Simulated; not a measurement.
## BeSe (F-43m): phonons against volume

Which modes of BeSe drive its thermal expansion?

What experiment has found for this phase:
- bulk modulus 92 GPa near room temperature (given in “High-Throughput Prediction of Finite-Temperature Properties using the Quasi-Harmonic Approximation”, 2016, arXiv:1603.06924)

Method: DFT LDA, scalar-relativistic, plane waves, PAW.

Report form: the programs' logs are mostly left out.

The database entry behind the starting cell differs from later determinations by our own check (about 1.3 % short), so it need not match the best structure at ambient conditions.

## 1. Set-up

The structure is cubic, space group F-43m (No. 216). The conventional cell has a = 5.070 Å, b = 5.070 Å, c = 5.070 Å, α = 90.00°, β = 90.00°, γ = 90.00°. Nearest to Be lie 4 Se at 2.20 Å. Se has 4 Be at 2.20 Å nearest. Farther neighbours and most contacts between anions are not listed.

## 2. A first coarse run

Before spending time, one coarse run tells the gap and the pressure of the starting cell.

input.yaml reads:

```yaml
crystal:
  lattice:
    - [0.0, 2.535, 2.535]
    - [2.535, 0.0, 2.535]
    - [2.535, 2.535, 0.0]
  atoms:
    - { symbol: Be, position: [0.0, 0.0, 0.0] }
    - { symbol: Se, position: [0.25, 0.25, 0.25] }
kpoints:
  mp_grid: { grid: [6, 6, 6] }
hamiltonian:
  xc: lda
scf:
  occupations: { method: gaussian, width: 0.1 }
output:
  forces: true
  stress: true
  eigenvalues: true
```

Started as:

```console
$ dft run input.yaml --threads 4 --pin off --max-ram 8192MiB --backend cpu --events-out ev --progress --plain --runs-dir out
```

It took 0.35 s on 4 threads of Arm Neoverse V2, shared host; peak memory 0.26 GiB; 0.8 s of CPU time.

A gap read on the k-mesh alone can miss the band edges.

This step gave:

```yaml
pressure: 0.6243 GPa
gap_on_the_k_mesh: 2.385 eV
volume_per_atom: 16.29 Å³
```

The start is under 0.62 GPa at this level and looks like an insulator or semiconductor on this mesh.

## 3. Relaxation

The vibrations must be taken about the equilibrium of this functional, not about the starting cell, so the structure is relaxed.

input.yaml, the sections that differ from step 2:

```yaml
kpoints:
  mp_grid: { grid: [10, 10, 10] }
scf:
  occupations: { method: gaussian, width: 0.02 }
relax:
  adjacent_minimum: "off"
  f_tol: 0.005
  max_steps: 80
  cell: { stress_tol: 0.05 }
# crystal, hamiltonian, output: as in step 2
```

Wall time 2 s (4 threads); peak memory 0.32 GiB; 6.6 s of CPU time.

Relaxation path:

```tsv
step	energy less that of the first step (eV)	largest force component (eV/Å)	pressure (GPa)	volume (Å³)
1	0.0000	0.0000	0.58	32.58
2	-0.0003	0.0000	0.14	32.75
3	-0.0004	0.0000	0.00	32.80
4*	-0.0004	0.0000	0.00	32.80
```

Relaxation steps marked * repeat the geometry before them on a plane-wave basis chosen anew for their cell, so energy and pressure can jump there.

The run keeps the 24 symmetry operations that it works with, so distortions that break them were not tested.

```tsv
conventional cell, symmetrised	before	after	change
a (Å)	5.070	5.081	+0.2 %
b (Å)	5.070	5.081	+0.2 %
c (Å)	5.070	5.081	+0.2 %
volume (Å³/atom)	16.29	16.40	+0.7 %
```

The relaxed structure:

```xyz
2
Lattice="0.0000 2.5407 2.5407 2.5407 0.0000 2.5407 2.5407 2.5407 0.0000" Properties=species:S:1:pos:R:3 pbc="T T T"
Be    0.0000    0.0000    0.0000
Se    1.2704    1.2704    1.2704
```

This step gave:

| Item | Value |
| --- | --- |
| pressure | 0.001136 GPa |
| gap on the k-mesh | 2.402 eV |
| volume per atom | 16.40 Å³ |

The cell grew by 0.7 % in volume.

## 4. Tight relaxation

The thresholds are tightened for a last relaxation ahead of the phonons, and where mesh or smearing change with them the cell follows.

input.yaml reads:

```yaml
crystal:
  lattice:
    - [0.0, 2.5407322539, 2.5407322539]
    - [2.5407322539, 0.0, 2.5407322539]
    - [2.5407322539, 2.5407322539, 0.0]
  atoms:
    - { symbol: Be, position: [0.0, 0.0, 0.0] }
    - { symbol: Se, position: [0.25, 0.25, 0.25] }
kpoints:
  mp_grid: { grid: [12, 12, 12] }
hamiltonian:
  xc: lda
scf:
  occupations: { method: fixed }
output:
  forces: true
  stress: true
  eigenvalues: true
relax:
  adjacent_minimum: "off"
  f_tol: 0.001
  max_steps: 60
  cell: { stress_tol: 0.01 }
```

Elapsed: 1.6 s, on 4 threads; peak memory 0.33 GiB; 5.5 s of CPU time.

Little changed from the start: no atom moved by 0.005 Å and no cell edge by 0.1 %.

Numbers from this step:

```yaml
pressure: 6.38e-4 GPa
```

The residual pressure is 6.4e-4 GPa, small enough for phonons.

## 5. Lattice dynamics at this volume, V/V0 1

The same q-mesh and k-mesh are kept at every volume, so that much of their error can cancel in the differences.

input.yaml, the sections that differ from step 4:

```yaml
output:
  eigenvalues: true
phonons:
  method: dfpt
  dielectric: true
  rigid_motions: translations
  qmesh: [4, 4, 4]
  temperatures: { t_max: 1000, t_step: 50 }
  qpath:
    path:
      - [[0.0, 0.0, 0.0], [-0.5, -0.5, 0.0], [-0.375, -0.375, 0.25]]
      - [[-0.375, 0.0, 0.375], [0.0, 0.0, 0.0], [0.0, 0.0, 0.5], [-0.5, -0.25, 0.25], [-0.5, -0.5, 0.0]]
    npoints: 10
# crystal, kpoints, hamiltonian, scf: as in step 4
# relax: removed
```

Elapsed: 2.5 min, on 4 threads; peak memory 1.9 GiB; 9.5 min of CPU time.

This step gave:

| Item | Value |
| --- | --- |
| Γ frequencies | 0, 0, 0, 522.0, 522.0, 522.0 cm⁻¹ (negative: imaginary) |
| lowest frequency on the path | 0 cm⁻¹ |
| zero-point energy | 0.1252 eV/cell |
| point group | -43m |
| highest frequency | 622 cm⁻¹ |
| Debye temperature from the second moment | 719 K |

LO-TO term included. The phonon branches at the labelled points (cm⁻¹):

```tsv
point	branch 1	branch 2	branch 3	branch 4	branch 5	branch 6
Γ	0	0	0	522	522	582
halfway	108	108	162	494	494	599
X	139	139	224	479	479	622
halfway	138	153	219	481	481	607
U	134	178	207	487	487	576
jump to K	134	178	207	487	487	576
halfway	91	127	166	509	514	564
Γ	0	0	0	522	522	582
halfway	78	78	160	512	512	580
L	99	99	222	510	510	580
halfway	126	154	210	492	513	553
W	164	175	198	480	516	544
halfway	151	153	215	480	488	592
X	139	139	224	479	479	622
```

The phonon density of states has structure finer than the step of the table below, so its rows give means over 20 cm⁻¹, whole bins alone (the curve runs from 2.5 to 622 cm⁻¹). Peaks (cm⁻¹: height): 137.5: 0.0348, 202.5: 0.0408, 482.5: 0.0550, 512.5: 0.0965, 577.5: 0.0256.

Tetrahedra on 24 24 24, mean over bins of 5 cm⁻¹. Table of phonon density of states by wavenumber; means over each step:

wavenumber (cm⁻¹), phonon density of states (1/cm⁻¹/cell) and a bar:
```
       20     0.0003 
       40     0.0011 #
       60     0.0028 ##
       80     0.0063 ####
      100     0.0169 ##########
      120     0.0252 ###############
      140     0.0290 ##################
      160     0.0194 ############
      180     0.0133 ########
      200     0.0263 ################
      220     0.0096 ######
      240     0.0000 
      260     0.0000 
      280     0.0000 
      300     0.0000 
      320     0.0000 
      340     0.0000 
      360     0.0000 
      380     0.0000 
      400     0.0000 
      420     0.0000 
      440     0.0000 
      460     0.0000 
      480     0.0258 ################
      500     0.0492 ##############################
      520     0.0250 ###############
      540     0.0029 ##
      560     0.0205 #############
      580     0.0197 ############
      600     0.0057 ###
```

Harmonic. Thermo, by row:

```tsv
T (K)	F_vib (meV/atom)	S (J/mol-atom/K)	C_V (J/mol-atom/K)
0	62.58	0	0
50	62.39	1.461	3.725
100	60.53	5.832	8.978
150	56.37	10.18	12.6
200	50.03	14.23	15.59
250	41.67	17.96	17.84
300	31.47	21.37	19.48
350	19.58	24.46	20.65
400	6.16	27.28	21.5
450	-8.65	29.85	22.14
500	-24.74	32.21	22.62
550	-42	34.38	22.99
600	-60.35	36.4	23.28
650	-79.7	38.27	23.51
700	-99.99	40.02	23.7
750	-121.2	41.66	23.85
800	-143.2	43.2	23.98
850	-165.9	44.66	24.08
900	-189.4	46.04	24.17
950	-213.6	47.35	24.25
1000	-238.5	48.59	24.31
```

The modes has structure finer than the step of the table below, so its rows give means over 20 cm⁻¹, whole bins alone (the curve runs from -10 to 650 cm⁻¹). Peaks (cm⁻¹: height): Be 509.0: 0.0600, 575.5: 0.0225; Se 135.3: 0.0289, 205.9: 0.0318, 509.0: 0.005.

Phonopy on the run's constants, 19x19x19 mesh, Gaussian sigma 4.7 cm⁻¹. The modes by wavenumber; means over each step; values in 1/cm⁻¹/cell:

```tsv
wavenumber (cm⁻¹)	Be	Se
0	8.5e-7	2.5e-5
20	3.1e-5	2.5e-4
40	1.2e-4	0.00105
60	2.8e-4	0.00259
80	5.9e-4	0.00579
100	0.00144	0.0154
120	0.00200	0.0233
140	0.00204	0.0263
160	0.00122	0.0183
180	6.9e-4	0.0132
200	4.0e-4	0.0248
220	9.3e-5	0.0102
240	2.0e-7	7.5e-5
260	0	0
280	0	0
300	0	0
320	0	0
340	0	0
360	0	0
380	0	0
400	0	0
420	0	0
440	0	0
460	2.3e-4	2.0e-5
480	0.0236	0.00199
500	0.0450	0.00372
520	0.0233	0.00199
540	0.00374	4.8e-5
560	0.0194	3.3e-4
580	0.0185	6.4e-4
600	0.00590	1.4e-4
620	0.00131	8.4e-6
640	7.3e-6	0
```

Born charge (rows field, columns displacement) (e), principal values of the symmetric part by kind of site:

```tsv
atom	atoms with these values	low	middle	high	mean
Be1	1	1.48	1.48	1.48	1.48
Se2	1	-1.48	-1.48	-1.48	-1.48
```

In full for Be1:

```
1.48 0.00 0.00
0.00 1.48 0.00
0.00 0.00 1.48
```

ε∞:

```
6.12 0.00 0.00
0.00 6.12 0.00
0.00 0.00 6.12
```

No LO-TO term. Modes at Γ, with each element's share of the kinetic energy:

```tsv
mode	frequency (cm⁻¹)	symmetry	Be %	Se %
1	0.0	T2	10	90
2	0.0	T2	10	90
3	0.0	T2	10	90
4	522.0	T2	90	10
5	522.0	T2	90	10
6	522.0	T2	90	10
```

Displacements in mode 6 (522.0 cm⁻¹), the largest set to 1:
```
Be1  0.00 -0.90  1.00
Se2  0.00  0.10 -0.11
```

No mode is imaginary beyond numerical noise at the solved wavevectors.

## 6. A cell at another volume, V/V0 1.015

Symmetry fixes every atom, so a single point at the scaled cell gives the energy and pressure of this member.

The cell differs from the one that the last finished run ended in (a 3.593 → 3.611 Å, b 3.593 → 3.611 Å, c 3.593 → 3.611 Å).

input.yaml, the sections that differ from step 5:

```yaml
crystal:
  lattice:
    - [0.0, 2.5533729209, 2.5533729209]
    - [2.5533729209, 0.0, 2.5533729209]
    - [2.5533729209, 2.5533729209, 0.0]
  atoms:
    - { symbol: Be, position: [0.0, 0.0, 0.0] }
    - { symbol: Se, position: [0.25, 0.25, 0.25] }
output:
  forces: true
  stress: true
  eigenvalues: true
# kpoints, hamiltonian, scf: as in step 5
# phonons: removed
```

It took 0.84 s on 4 threads; peak memory 0.32 GiB; 2.6 s of CPU time.

This step gave:

```
pressure          : -1.213 GPa
gap on the k-mesh : 2.434 eV
volume per atom   : 16.65 Å³
```

At this level the gap is 2.43 eV on the k-mesh of the self-consistent run, which can miss the band edges.

## 7. Lattice dynamics at this volume, V/V0 1.015

input.yaml, the sections that differ from step 6:

```yaml
output:
  eigenvalues: true
phonons:
  method: dfpt
  dielectric: true
  rigid_motions: translations
  qmesh: [4, 4, 4]
  temperatures: { t_max: 1000, t_step: 50 }
  qpath:
    path:
      - [[0.0, 0.0, 0.0], [-0.5, -0.5, 0.0], [-0.375, -0.375, 0.25]]
      - [[-0.375, 0.0, 0.375], [0.0, 0.0, 0.0], [0.0, 0.0, 0.5], [-0.5, -0.25, 0.25], [-0.5, -0.5, 0.0]]
    npoints: 10
# crystal, kpoints, hamiltonian, scf: as in step 6
```

Elapsed: 2.8 min, on 4 threads; peak memory 1.9 GiB; 11 min of CPU time.

No mode is imaginary beyond numerical noise at the solved wavevectors. The highest zone-centre mode (no LO–TO term) moved by -2.0 % for a volume change of +1.5 %.

## 8. A cell at another volume, V/V0 0.985

input.yaml, the sections that differ from step 7:

```yaml
crystal:
  lattice:
    - [0.0, 2.5279645397, 2.5279645397]
    - [2.5279645397, 0.0, 2.5279645397]
    - [2.5279645397, 2.5279645397, 0.0]
  atoms:
    - { symbol: Be, position: [0.0, 0.0, 0.0] }
    - { symbol: Se, position: [0.25, 0.25, 0.25] }
output:
  forces: true
  stress: true
  eigenvalues: true
# kpoints, hamiltonian, scf: as in step 7
# phonons: removed
```

Wall time 0.78 s (4 threads); peak memory 0.31 GiB; 2.4 s of CPU time.

The run ends at a pressure of 1.31 GPa.

## 9. Lattice dynamics at this volume, V/V0 0.985

Phonons at this volume give one point of F(V, T); meshes stay fixed along the series.

input.yaml, the sections that differ from step 8:

```yaml
output:
  eigenvalues: true
phonons:
  method: dfpt
  dielectric: true
  rigid_motions: translations
  qmesh: [4, 4, 4]
  temperatures: { t_max: 1000, t_step: 50 }
  qpath:
    path:
      - [[0.0, 0.0, 0.0], [-0.5, -0.5, 0.0], [-0.375, -0.375, 0.25]]
      - [[-0.375, 0.0, 0.375], [0.0, 0.0, 0.0], [0.0, 0.0, 0.5], [-0.5, -0.25, 0.25], [-0.5, -0.5, 0.0]]
    npoints: 10
# crystal, kpoints, hamiltonian, scf: as in step 8
```

Run time: 2.2 min. Hardware: 4 threads; peak memory 1.9 GiB; 8.4 min of CPU time.

No mode is imaginary beyond numerical noise at the solved wavevectors. The highest zone-centre mode (no LO–TO term) moved by +2.1 % for a volume change of -1.5 %.

## 10. A cell at another volume, V/V0 1.03

The cell differs from the one that the last finished run ended in (a 3.575 → 3.629 Å, b 3.575 → 3.629 Å, c 3.575 → 3.629 Å).

input.yaml, the sections that differ from step 9:

```yaml
crystal:
  lattice:
    - [0.0, 2.5658896549, 2.5658896549]
    - [2.5658896549, 0.0, 2.5658896549]
    - [2.5658896549, 2.5658896549, 0.0]
  atoms:
    - { symbol: Be, position: [0.0, 0.0, 0.0] }
    - { symbol: Se, position: [0.25, 0.25, 0.25] }
output:
  forces: true
  stress: true
  eigenvalues: true
# kpoints, hamiltonian, scf: as in step 9
# phonons: removed
```

It took 0.82 s on 4 threads; peak memory 0.32 GiB.

The run ends at a pressure of -2.34 GPa.

## 11. Lattice dynamics at this volume, V/V0 1.03

input.yaml, the sections that differ from step 10:

```yaml
output:
  eigenvalues: true
phonons:
  method: dfpt
  dielectric: true
  rigid_motions: translations
  qmesh: [4, 4, 4]
  temperatures: { t_max: 1000, t_step: 50 }
  qpath:
    path:
      - [[0.0, 0.0, 0.0], [-0.5, -0.5, 0.0], [-0.375, -0.375, 0.25]]
      - [[-0.375, 0.0, 0.375], [0.0, 0.0, 0.0], [0.0, 0.0, 0.5], [-0.5, -0.25, 0.25], [-0.5, -0.5, 0.0]]
    npoints: 10
# crystal, kpoints, hamiltonian, scf: as in step 10
```

Elapsed: 2.7 min, on 4 threads; peak memory 2 GiB; 10 min of CPU time.

LO-TO term included. The phonon branches at the labelled points (cm⁻¹):

```tsv
point	branch 1	branch 2	branch 3	branch 4	branch 5	branch 6
Γ	0	0	0	501	501	566
halfway	107	107	157	472	472	582
X	140	140	216	454	454	604
halfway	139	153	212	456	457	589
U	134	176	200	462	463	558
jump to K	134	176	200	462	463	558
halfway	91	125	161	487	492	546
Γ	0	0	0	501	501	566
halfway	77	77	155	490	490	563
L	100	100	215	487	487	561
halfway	126	151	205	468	490	535
W	162	173	192	455	491	526
halfway	151	152	208	455	464	574
X	140	140	216	454	454	604
```

No mode is imaginary beyond numerical noise at the solved wavevectors. The highest zone-centre mode (no LO–TO term) moved by -4.0 % for a volume change of +3.0 %.

## 12. Single point at a scaled cell, V/V0 0.97

The cell differs from the one that the last finished run ended in (a 3.629 → 3.557 Å, b 3.629 → 3.557 Å, c 3.629 → 3.557 Å).

input.yaml, the sections that differ from step 11:

```yaml
crystal:
  lattice:
    - [0.0, 2.515066537, 2.515066537]
    - [2.515066537, 0.0, 2.515066537]
    - [2.515066537, 2.515066537, 0.0]
  atoms:
    - { symbol: Be, position: [0.0, 0.0, 0.0] }
    - { symbol: Se, position: [0.25, 0.25, 0.25] }
output:
  forces: true
  stress: true
  eigenvalues: true
# kpoints, hamiltonian, scf: as in step 11
# phonons: removed
```

Wall time 0.76 s (4 threads); peak memory 0.31 GiB.

The run ends at a pressure of 2.71 GPa.

## 13. Phonons, V/V0 0.97

input.yaml, the sections that differ from step 12:

```yaml
output:
  eigenvalues: true
phonons:
  method: dfpt
  dielectric: true
  rigid_motions: translations
  qmesh: [4, 4, 4]
  temperatures: { t_max: 1000, t_step: 50 }
  qpath:
    path:
      - [[0.0, 0.0, 0.0], [-0.5, -0.5, 0.0], [-0.375, -0.375, 0.25]]
      - [[-0.375, 0.0, 0.375], [0.0, 0.0, 0.0], [0.0, 0.0, 0.5], [-0.5, -0.25, 0.25], [-0.5, -0.5, 0.0]]
    npoints: 10
# crystal, kpoints, hamiltonian, scf: as in step 12
```

The job ended after 2.2 min (4 threads; peak memory 1.9 GiB; 8.5 min of CPU time).

LO-TO term included. The phonon branches at the labelled points (cm⁻¹):

```tsv
point	branch 1	branch 2	branch 3	branch 4	branch 5	branch 6
Γ	0	0	0	544	544	600
halfway	108	108	168	518	518	618
X	138	138	231	505	505	641
halfway	137	153	226	507	507	626
U	134	180	214	512	512	596
jump to K	134	180	214	512	512	596
halfway	91	129	171	533	538	584
Γ	0	0	0	544	544	600
halfway	78	78	165	535	535	599
L	98	98	229	534	534	600
halfway	126	156	216	518	538	573
W	165	176	205	506	542	563
halfway	151	153	222	506	514	612
X	138	138	231	505	505	641
```

No mode is imaginary beyond numerical noise at the solved wavevectors. The highest zone-centre mode (no LO–TO term) moved by +4.2 % for a volume change of -3.0 %.

## 14. Single point at a scaled cell, V/V0 1.05

The cell differs from the one that the last finished run ended in (a 3.557 → 3.652 Å, b 3.557 → 3.652 Å, c 3.557 → 3.652 Å).

input.yaml, the sections that differ from step 13:

```yaml
crystal:
  lattice:
    - [0.0, 2.5823910065, 2.5823910065]
    - [2.5823910065, 0.0, 2.5823910065]
    - [2.5823910065, 2.5823910065, 0.0]
  atoms:
    - { symbol: Be, position: [0.0, 0.0, 0.0] }
    - { symbol: Se, position: [0.25, 0.25, 0.25] }
output:
  forces: true
  stress: true
  eigenvalues: true
# kpoints, hamiltonian, scf: as in step 13
# phonons: removed
```

Elapsed: 0.85 s, on 4 threads; peak memory 0.32 GiB.

The run ends at a pressure of -3.72 GPa.

(Continued in part 2 of 2.)

[Logs are printed without paths, hosts, clocks, repeated set-up lines and the standing remarks that a program may print on its own settings, such as how far it seeks lower states.]

[Hosts, paths, dates, database ids (printed as entryN), source tags and the programs' standing remarks are cut or masked in the printed files.]

[A step with changed settings may run another functional than the one named; its input shows which.]

[Of the runs on displaced cells, only some may be shown.]
